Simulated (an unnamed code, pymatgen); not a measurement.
# La3Se4: relaxed cells against the measured structure, part 2 of 2

A determination of La3Se4 (Inorganic Materials (USSR) (see: Izv.Akad.Nauk, Neorg.Mater.) 5 217 1969; from the Crystallography Open Database) has the symmetry I-43d by its coordinates and, in the standard setting, a = 9.0480 Å; the temperature isn't stated. Of 1 other database entry left by a screen for date, conditions and known doubts (one for each paper, copies merged, outliers from papers on other subjects dropped), 1 agrees within 0.3 % on the edges; its volume differs by +0.4 %. The runs start from another database entry of the same phase, one of these (a = 9.0600 Å). The calculations give a static lattice, without the thermal and zero-point expansion that the measured cell holds, so a cell somewhat smaller than measured can be the better one. How near does each level of theory come, and at what cost?

Plane-wave DFT relaxations.

So far, conv a (Å): step 2 (PBEsol, the base run) 8.95; step 3 (LDA) 8.88.

## 5. PBEsol-D3(BJ)

Level of this step: DFT, PBEsol-D3(BJ), plane waves, PAW files of the set soft_1, scalar-relativistic, no spin, cell and ions relaxed at zero pressure, no thermal or zero-point expansion; PAW set soft_1 (unnamed code).

A dispersion term is added to PBEsol, to see how much it pulls the cell in.

Contents of input.yaml:

```yaml
crystal:
  lattice:
    - [-4.53, 4.53, 4.53]
    - [4.53, -4.53, 4.53]
    - [4.53, 4.53, -4.53]
  atoms:
    - { symbol: La, position: [0.25, 0.625, 0.375] }
    - { symbol: La, position: [0.375, 0.25, 0.625] }
    - { symbol: La, position: [0.75, 0.875, 0.125] }
    - { symbol: La, position: [0.125, 0.75, 0.875] }
    - { symbol: La, position: [0.625, 0.375, 0.25] }
    - { symbol: La, position: [0.875, 0.125, 0.75] }
    - { symbol: Se, position: [0.15, 0.15, 0.15] }
    - { symbol: Se, position: [0.85, 0.5, 0.0] }
    - { symbol: Se, position: [0.5, 0.0, 0.35] }
    - { symbol: Se, position: [0.0, 0.85, 0.5] }
    - { symbol: Se, position: [0.35, 0.5, 0.0] }
    - { symbol: Se, position: [0.65, 0.65, 0.65] }
    - { symbol: Se, position: [0.0, 0.35, 0.5] }
    - { symbol: Se, position: [0.5, 0.0, 0.85] }
kpoints:
  mp_grid: { grid: [4, 4, 4] }
scf:
  occupations: { method: fermi_dirac, width: 0.05 }
hamiltonian:
  xc: pbesol
  pseudopotentials: { kind: paw, paw: { folder: soft_1 }, xc_functional: pbe }
  dispersion: d3bj
relax:
  f_tol: 0.01
  max_steps: 60
  cell: { stress_tol: 0.02 }
output:
  forces: true
  stress: true
```

Run with:

```bash
dft run input.yaml --threads 4 --pin off --max-ram 8192MiB --backend cpu --events-out ev --progress --plain --runs-dir out
```

Numbers of over 12 decimals in the logs are rounded to 6 here.

The log of the run:

```text
[...]
Crystal: 14 atoms, lattice volume = 371.839 Å³
Basis set: ecut = 420 eV, 7155 PW (Γ), exchange–correlation on 108×108×108 points (8 copies of the dense FFT grid, shifted against one another)
Bands: 117, of which v1, the nominal top of the filled ones, is band 97 counted from 1 (96 counted from 0)
Symmetry: 24 space group operations
[...]
- { symbol: Se, position: [0.155292, 0.155292, 0.155292] }
    - { symbol: Se, position: [0.844708, 0.500000, 0.0] }
    - { symbol: Se, position: [0.5, 0.0, 0.344708] }
    - { symbol: Se, position: [0.0, 0.844708, 0.500000] }
    - { symbol: Se, position: [0.344708, 0.5, 0.0] }
    - { symbol: Se, position: [0.655292, 0.655292, 0.655292] }
    - { symbol: Se, position: [0.0, 0.344708, 0.5] }
    - { symbol: Se, position: [0.500000, 0.0, 0.844708] }
[key lines of the parts left out:]
SCF converged after 6 iterations
Free energy (F): -80397.898949 eV
Fermi energy:    13.087951 eV
P = ⅓ Tr σ = -0.0170 GPa (-0.170 kbar)
```

It took 60 s on 4 threads of Intel Xeon Platinum 8375C at 2.90GHz (Ice Lake), shared host; peak memory 1.3 GiB.

Conventional cell: a = 8.8290 Å (-2.42 %); volume 24.580 Å³ an atom.

PBEsol-D3(BJ): volume error -7.1 %, against -3.2 % for PBEsol; the edges move by 1.36 % at most.

## 6. r2SCAN-D4

r2SCAN-D4 changes the functional and adds a dispersion term at once. The cutoff is 500 eV.

input.yaml, as its differences from that of step 5:

```diff
@@ -25,5 +25,5 @@
 hamiltonian:
-  xc: pbesol
-  pseudopotentials: { kind: paw, paw: { folder: soft_1 }, xc_functional: pbe }
-  dispersion: d3bj
+  xc: r2scan
+  pseudopotentials: { kind: paw, paw: { folder: soft_1 } }
+  dispersion: d4
 relax:
```

The log of the run:

```text
[...]
Crystal: 14 atoms, lattice volume = 371.839 Å³
Basis set: ecut = 500 eV, 9453 PW (Γ), exchange–correlation on 240×240×240 points (64 copies of the dense FFT grid, shifted against one another)
Bands: 117, of which v1, the nominal top of the filled ones, is band 97 counted from 1 (96 counted from 0)
Symmetry: 24 space group operations
[...]
- { symbol: La, position: [0.875000, 0.125, 0.750000] }
    - { symbol: Se, position: [0.149621, 0.149621, 0.149621] }
    - { symbol: Se, position: [0.850379, 0.5, 0.0] }
    - { symbol: Se, position: [0.5, 0.0, 0.350379] }
    - { symbol: Se, position: [0.0, 0.850379, 0.5] }
    - { symbol: Se, position: [0.350379, 0.5, 0.0] }
    - { symbol: Se, position: [0.649621, 0.649621, 0.649621] }
    - { symbol: Se, position: [0.0, 0.350379, 0.5] }
    - { symbol: Se, position: [0.5, 0.0, 0.850379] }
[key lines of the parts left out:]
SCF converged after 5 iterations
Free energy (F): -81448.438997 eV
Fermi energy:    12.333370 eV
P = ⅓ Tr σ = -0.0068 GPa (-0.068 kbar)
```

Wall time 53 s (4 threads); peak memory 2.1 GiB.

The PAW files were generated with PBE; the program regenerates their frozen core for this functional.

Conventional cell: a = 9.0732 Å (+0.28 %); volume 26.676 Å³ an atom.

r2SCAN-D4: volume error +0.8 %, against -3.2 % for PBEsol; the edges move by 1.37 % at most.

## 7. All runs together

```csv
run,Δa (%),ΔV (%),largest atom shift from the start (Å),wall time
PBEsol,-1.08,-3.2,0.027,71 s
LDA,-1.86,-5.5,0.032,45 s
PBEsol-D3(BJ),-2.42,-7.1,0.040,60 s
r2SCAN-D4,+0.28,+0.8,0.003,53 s
```

Shifts are changes of fractional coordinates times the final cell. The unnamed code times are on 4 threads of Intel Xeon Platinum 8375C at 2.90GHz (Ice Lake), shared host.

## 8. What came out

| Item | Value |
| --- | --- |
| measured volume | 26.455 Å³ an atom |
| range over the levels shown, base settings | -7.1 to +0.8 % |
| a, r2SCAN-D4 | 9.0732 Å (measured 9.0480 Å) |

What this shows: Among the levels shown here at base settings, nearest the measured volume is r2SCAN-D4 (+0.8 %) and furthest PBEsol-D3(BJ) (-7.1 %). Thermal and zero-point motion add to the measured volume, from a few tenths of a percent in stiff or open networks to a few percent in soft salts, soft metals and crystals of the lightest elements, and a static lattice lacks it, so the fair target lies somewhat below the measured value, by an amount that wasn't calculated. The other entries differ from the reference by up to 0.4 % in volume. The order among levels that lie close together is therefore not settled, and convergence was looked at for the base level at most. PBEsol adds 2.3 points of volume to LDA, and both lie below the measurement. Dispersion changes the volume by -3.9 points in PBEsol-D3(BJ). Pairwise terms ignore metallic screening; in a metal they tend to overbind, and a gain from them may be a cancelling of errors. No denser mesh or higher cutoff was run at the base level, so convergence in that isn't shown. Among the unnamed-code levels shown, wall times run from 45 s (LDA) to 71 s (PBEsol); they depend on the number of relaxation steps and on a shared host as well as on the functional. The series held 1 more run that this account leaves out. A further level at base settings is among them, so «nearest», «furthest» and the ranges hold for the levels shown alone.

[Logs are printed without paths, hosts, clocks, repeated set-up lines and the standing remarks that a program may print on its own settings, such as how far it seeks lower states.]

[Hosts, paths, dates, database ids (printed as entryN), source tags and the programs' standing remarks are cut or masked in the printed files.]

[Quantum ESPRESSO's closing line is left out.]
